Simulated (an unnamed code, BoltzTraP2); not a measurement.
# Carriers in NaCrO2

Aim: where do the bands of NaCrO2 have their extrema, how heavy are electrons and holes, and what Seebeck coefficient follows?

Program: the unnamed code. Level of theory: DFT LDA+U, scalar-relativistic, plane waves, PAW. Results are calculated unless marked as measured.

## Step 1: The structure

Symmetry: R-3m, No. 166, trigonal system. Conventional cell: a = 2.991 Å, b = 2.991 Å, c = 15.762 Å, α = 90.00°, β = 90.00°, γ = 120.00°. Nearest to Na lie 6 O at 2.34 Å. Nearest to Cr lie 6 O at 2.02 Å. O has 3 Cr at 2.02 Å and 3 Na at 2.34 Å nearest. Farther neighbours and most contacts between anions are not listed.

## Step 2: A first look on a coarse mesh

A cheap first run: it tells metal from semiconductor and sets the mesh and the occupations of what follows.

input.yaml reads:

```yaml
crystal:
  lattice:
    - [1.495402, 0.863371, 5.25411]
    - [-1.495402, 0.863371, 5.25411]
    - [0.0, -1.726742, 5.25411]
  atoms:
    - { symbol: Na, position: [0.5, 0.5, 0.5] }
    - { symbol: Cr, position: [1.0, 0.0, 0.0], spin: 3.0 }
    - { symbol: O, position: [0.267196, 0.267196, 0.267196] }
    - { symbol: O, position: [0.732804, 0.732804, 0.732804] }
kpoints:
  mp_grid: { grid: [9, 9, 9] }
hamiltonian:
  xc: lda
  hubbard: { sites: [{ species: Cr, l: d, u_eff: 3.7 }] }
scf:
  occupations: { method: gaussian, width: 0.1 }
  lower_state_search: "off"
output:
  forces: true
  stress: true
  eigenvalues: true
  populations: true
magnetization:
  spin_polarized: true
```

Started as:

```sh
> dft run input.yaml --threads 2 --pin off --max-ram 5120MiB --backend cpu --events-out ev --progress --plain --runs-dir out
```

Numbers of over 12 decimals in the logs are rounded to 6 here.

Output:

```text
basis.fft_grid_basis auto: the FFT boxes are laid along the combinations [[1, 0, -1], [0, 1, -1], [0, 0, 1]] of the cell's own vectors, 2.991, 2.991 and 5.531 Å long. The dense box has 20×20×40 points. Along the cell's own vectors, as sized, it would have 40×40×40, 4.00 times as many. Of the 12 symmetry operations that the crystal satisfies within crystal.symmetry.tolerance (time reversal apart; of a slab, those that [...]
Na: projections on atomic orbitals take those of the free atom [He] 2s2 2p6 3s1, of charge +0.00 (hamiltonian.pseudopotentials.projection_atoms); the dataset's partial waves leave at most 1.8e-8 of an orbital's norm unspanned inside its sphere
Cr: projections on atomic orbitals take those of the free atom [Ne] 3s2 3p6 3d5 4s1, of charge +0.00 (hamiltonian.pseudopotentials.projection_atoms); the dataset's partial waves leave at most 7.0e-7 of an orbital's norm unspanned inside its sphere
O: projections on atomic orbitals take those of the free atom [He] 2s2 2p4, of charge +0.00 (hamiltonian.pseudopotentials.projection_atoms); the dataset's partial waves leave at most 1.9e-8 of an orbital's norm unspanned inside its sphere
Engine: dft, x86_64-unknown-linux-gnu
Pseudopotentials: kind: paw
Pseudopotential: Na, paw, valence charge 9, recommended cutoff 420 eV (normal), Na.paw
Pseudopotential: Cr, paw, valence charge 14, recommended cutoff 420 eV (normal), Cr.paw
Pseudopotential: O, paw, valence charge 6, recommended cutoff 420 eV (normal), O.paw
Functional definition: SPW92
  exchange = slater_x
  correlation = pw_c
Crystal: 4 atoms, lattice volume = 40.701 Å³
Basis set: ecut = 420 eV, 791 PW (Γ), FFT grids on a1−a3, a2−a3, a3
Bands: 23, of which v1, the nominal top of the filled ones, is band 18 counted from 1 (17 counted from 0)
Symmetry: 12 space group operations
Space group: R-3m (ITA 166), of the structure as read, at distance tolerance 3.4e-5 Å
Magnetic group: BNS 166.97 (UNI 1327), of the structure as read, at distance tolerance 3.4e-5 Å
k-points: 85 of 729
Non-local potential: Na, projectors of the file, l = 0: 3, l = 1: 2, l = 2: 1
Non-local potential: Cr, projectors of the file, l = 0: 3, l = 1: 2, l = 2: 3, l = 3: 1
Non-local potential: O, projectors of the file, l = 0: 2, l = 1: 2, l = 2: 1
PAW form: soft (Blöchl's): semilocal exchange-correlation on the pseudo side does not see the compensation charge
PAW frozen core: Na, regenerated for the run's functional, and the local potential with it (the file was generated under x = pbe(κ = 0.804, μ = 0.219515), c = pbe(β = 0.066725))
PAW frozen core: Cr, regenerated for the run's functional, and the local potential with it (the file was generated under x = pbe(κ = 0.804, μ = 0.219515), c = pbe(β = 0.066725))
PAW frozen core: O, regenerated for the run's functional, and the local potential with it (the file was generated under x = pbe(κ = 0.804, μ = 0.219515), c = pbe(β = 0.066725))
PAW one-centre angular grid: Na, 110 points (default); XC on 64 Gauss nodes
PAW one-centre angular grid: Cr, 590 points (default); XC on 64 Gauss nodes
PAW one-centre angular grid: O, 110 points (default); XC on 64 Gauss nodes
Initial density: superposition of atomic densities (chi_scale 0.1, normalization cell, long waves kept (reshape's long-wave potential 0.10 eV rms))
Starting moments: Σ|m| = 3 μB on 1 of 4 sites
Initial wavefunctions: pseudopotential atomic-orbital guess
Functional: x = slater, c = lda
SCF iter   1: F=—  HF=-5900.100405 eV  |F-HF|=—  |Δ(HF+E_count)|=         —  Δρ=5.31e-2 (↑5.31e-2 ↓5.31e-2)  dr2=2.19e0  dr2_m=5.10e-1  M=3.000 μB ∫|m|=3.343 μB  β_m=0.30  ethr=3.10e-3  ⟨swp⟩=4.6  Hψ=14117  notcnv=0
preconditioner: auto → none  [insulator: Δε(μ)=0.942 eV  Ē_g=16.461 eV  σ=0.100 eV  W_gap=1.00  n_scr=16 (ndim 8)  ℏωp=29.1 eV  f_vac=0.000  D(μ)=0.00/eV (n_scr^D=0)  ε∞_Penn≈4.1]
SCF iter   2: F=—  HF=-5900.058706 eV  |F-HF|=—  |Δ(HF+E_count)|=   4.17e-2  Δρ=4.36e-2 (↑4.36e-2 ↓2.92e-2)  dr2=3.39e-1  dr2_m=3.49e-1  M=3.000 μB ∫|m|=3.378 μB  β_m=0.30  ethr=3.10e-3  ⟨swp⟩=2.6  Hψ=8475  notcnv=0  defer=110
Mixer restart at iter 2: flushing history
spin-set hold released at iteration 2 (the charge has settled, or the pull on large starting moments outlasts its swing): the magnetisation degrees of freedom join the quasi-Newton model from the next iteration; the mixer history was flushed
SCF iter   3: F=—  HF=-5900.287188 eV  |F-HF|=—  |Δ(HF+E_count)|=   2.28e-1  Δρ=2.51e-2 (↑2.51e-2 ↓2.24e-2)  dr2=1.63e-1  dr2_m=1.47e-1  M=3.000 μB ∫|m|=3.330 μB  β_m=0.59  ethr=9.69e-4  ⟨swp⟩=2.0  Hψ=6217  notcnv=0  defer=110
SCF iter   4: F=—  HF=-5900.870716 eV  |F-HF|=—  |Δ(HF+E_count)|=   5.84e-1  Δρ=3.81e-2 (↑3.81e-2 ↓2.54e-2)  dr2=1.55e0  dr2_m=3.12e-2  M=3.000 μB ∫|m|=3.321 μB  β_m=0.43  ethr=4.65e-4  ⟨swp⟩=2.9  Hψ=7647  notcnv=0  defer=110  recentre
SCF iter   5: F=—  HF=-5900.611085 eV  |F-HF|=—  |Δ(HF+E_count)|=   2.60e-1  Δρ=6.03e-3 (↑6.03e-3 ↓2.09e-3)  dr2=2.06e-2  dr2_m=2.89e-3  M=3.000 μB ∫|m|=3.238 μB  β_m=0.45  ethr=4.65e-4  ⟨swp⟩=2.0  Hψ=8986  notcnv=0  defer=117
SCF iter   6: F=—  HF=-5900.611363 eV  |F-HF|=—  |Δ(HF+E_count)|=   2.78e-4  Δρ=2.58e-3 (↑2.58e-3 ↓1.18e-3)  dr2=8.47e-4  dr2_m=1.29e-3  M=3.000 μB ∫|m|=3.224 μB  β_m=0.58  ethr=5.89e-5  ⟨swp⟩=2.5  Hψ=6194  notcnv=0  defer=117
SCF iter   7: F=—  HF=-5900.612599 eV  |F-HF|=—  |Δ(HF+E_count)|=   1.24e-3  Δρ=1.16e-3 (↑1.16e-3 ↓9.82e-4)  dr2=1.10e-4  dr2_m=4.06e-4  M=3.000 μB ∫|m|=3.206 μB  β_m=0.72  ethr=2.42e-6  ⟨swp⟩=2.0  Hψ=5036  notcnv=0  defer=117
SCF iter   8: F=—  HF=-5900.612900 eV  |F-HF|=—  |Δ(HF+E_count)|=   3.01e-4  Δρ=1.36e-4 (↑1.36e-4 ↓9.81e-5)  dr2=4.78e-6  dr2_m=3.00e-6  M=3.000 μB ∫|m|=3.190 μB  β_m=0.80  ethr=3.13e-7  ⟨swp⟩=2.0  Hψ=6768  notcnv=0  defer=117
SCF iter   9: F=—  HF=-5900.612889 eV  |F-HF|=—  |Δ(HF+E_count)|=   1.04e-5  Δρ=4.52e-5 (↑3.89e-5 ↓4.52e-5)  dr2=1.43e-6  dr2_m=3.67e-7  M=3.000 μB ∫|m|=3.189 μB  β_m=0.73  ethr=1.36e-8  ⟨swp⟩=2.0  Hψ=6861  notcnv=0  defer=117
iter 10 did not close the SCF: its close was put off for a magnetic moment that had not settled (scf_convergence_deferred on its scf_iter line)
SCF iter  10: F=-5900.612889 eV  HF=-5900.612889 eV  |F-HF|=1.75e-8  |Δ(HF+E_count)|=   5.27e-7  Δρ=9.79e-6 (↑9.79e-6 ↓8.13e-6)  dr2=4.01e-8  dr2_m=2.46e-8  M=3.000 μB ∫|m|=3.189 μB  β_m=0.79  ethr=2.86e-10  ⟨swp⟩=5.3  Hψ=16940  notcnv=0
SCF iter  11: F=-5900.612889 eV  HF=-5900.612889 eV  |F-HF|=7.29e-10  |Δ(HF+E_count)|=   5.99e-9  Δρ=2.44e-6 (↑2.44e-6 ↓2.29e-6)  dr2=8.38e-10  dr2_m=1.88e-9  M=3.000 μB ∫|m|=3.189 μB  ethr=1.15e-10  ⟨swp⟩=2.0  Hψ=10747  notcnv=0
SCF 1 converged in 11 iterations: F = -5900.612889 eV  dr2 = 8.38e-10
  greatest PAW one-centre occupation: 1.000 electrons in one spin orbital (limit 2), on the Cr atom at site 1 (counted from 0), in its partial waves of l = 0
SCF converged after 11 iterations
Magnetization: 3.0000 μB (19.0000 up, 16.0000 down)
Absolute magnetization: 3.1902 μB (∫|ρ↑−ρ↓|, with the PAW one-centre terms)
Spin contamination: 0.0383 ħ² per cell (⟨S²⟩ above its minimum at these occupations)
Per-site moments (μB) at R_I (Å): [(-0.000136179, 0.966740), (2.507487, 0.832024), (-0.029977, 0.832024), (-0.029977, 0.832024)]
Free energy (F): -5900.612889 eV
Harris-Foulkes:  -5900.612889 eV  (|F-HF|=7.29e-10)
Internal energy: -5900.612889 eV  (E = F + TS)
E sigma→0 (E₀):  -5900.612889 eV
Fermi energy:    10.505538 eV
--- Per-component energies (eV) ---
  E_band       = -413.137245
  E_kinetic    = 810.680687
  E_local      = -3310.983542  (includes V_loc(G=0)·N_el)
  E_nonlocal   = 301.466694
  E_hartree    = 1277.948439
  E_xc         = -321.677791
  E_vxc        = -413.854671  (∫ρ·V_xc dr)
  E_hubbard    = 1.976358  (on-site DFT+U / exact-exchange correction)
  E_vhub       = -4.169049  (the Hubbard potential's part of the band-sum identity)
  E_paw        = -1679.737657  (= ΣΔE_a)
  E_vpaw       = -352.179882  (= ΣTr[D̂ρ^β])
  E_aug_tail   = 0.005253  (compensation charges beyond the density's cutoff)
  E_ewald      = -2980.991188
  E_core_change = 0.699858  (= ΣΔE_core)
  E_smearing   = -0.000000  (= −TS)
  E_closure    = 0.000000  (closes the sum)
  Σ components = -5900.612889   (vs F -5900.612889, Δ=0.00e0)
--- Forces (eV/Å), atoms counted from 1 ---
  atom   1  Na     0.00000000     0.00000000    -0.00000000
  atom   2  Cr     0.00000000    -0.00000000    -0.00000000
  atom   3  O     -0.00000000     0.00000000     0.29425029
  atom   4  O      0.00000000    -0.00000000    -0.29425029
  max |Σ_I F_I| component: 1.11e-16 eV/Å
--- Stress (GPa, compression-positive) ---
       -5.519925       0.000000      -0.000000
        0.000000      -5.519925       0.000000
       -0.000000       0.000000      -5.712076
  P = ⅓ Tr σ = -5.5840 GPa (-55.840 kbar)
--- Band table (eV; the first three rows and the last of 170) ---
  k-point 0 ↑: bands = [... 14 lower, 7.3473, 7.6944, 7.9708, 7.9708, 8.7956, 12.8428, 12.8428, 13.3896, ... 1 higher]
  k-point 1 ↑: bands = [... 14 lower, 6.9030, 7.7888, 8.0003, 8.3062, 8.8840, 12.5162, 12.8018, 13.9716, ... 1 higher]
  k-point 2 ↑: bands = [... 14 lower, 6.3431, 7.6797, 8.1200, 8.5441, 8.9452, 12.0640, 12.7488, 15.2584, ... 1 higher]
  k-point 84 ↓: bands = [... 14 lower, 7.4059, 7.7459, 13.0240, 13.2573, 13.6626, 14.1830, 14.7396, 16.0045, ... 1 higher]
Occupation matrices written to <dir>
--- Löwdin populations: 4 sites ---
  site symbol       q [e]    m [muB]
     0     Na      8.2773     0.0166
     1     Cr     12.7936     3.0033
     2      O      6.8820    -0.0267
     3      O      6.8820    -0.0267
  spilling = 0.004717 (of n_electrons = 35.000000)
```

Wall time 11 s (2 threads of AMD EPYC 9B45 (Zen 5), shared host); peak memory 0.51 GiB.

The column dr2 measures how far the density is from self-consistency, as an energy; F and HF (Harris–Foulkes) agree once it is small.

This step gave:

| Property | Result |
| --- | --- |
| free energy | -5900.6129 eV |
| magnetization | 3.000 μB |
| absolute magnetization | 3.190 μB |
| site moments | -1.36e-4, 2.507, -0.02998, -0.02998 μB |
| pressure | -5.584 GPa |
| energy per atom | -1475.1532 eV |
| volume per atom | 10.18 Å³ |
| gap by spin | 2.683, 4.451 eV |
| VBM k | 0.4444, 0.4444, -0.4444 |
| CBM k | 0.2222, 0.2222, 0.4444 |
| gap on the ground-state mesh | 2.683 eV |
| direct gap on the ground-state mesh | 2.706 eV |

Site moment by atom:

```
atom  site moment (μB)
 Na1              0.00
 Cr2              2.51
  O3             -0.03
  O4             -0.03
```

Force by atom:

```csv
atom,x (eV/Å),y (eV/Å),z (eV/Å),size
Na1,0.000,0.000,0.000,0.000
Cr2,0.000,0.000,0.000,0.000
O3,0.000,0.000,0.294,0.294
O4,0.000,0.000,-0.294,0.294
```

The cell starts stretched (-5.6 GPa), and the mesh shows a gap of 2.68 eV.

[end of part 1 of 5]

[Launcher and loader lines and one remark on files are left out of these logs.]

[Logs are printed without paths, hosts, clocks, repeated set-up lines and the standing remarks that a program may print on its own settings, such as how far it seeks lower states.]

[Hosts, paths, dates, database ids (printed as entryN), source tags and the programs' standing remarks are cut or masked in the printed files.]
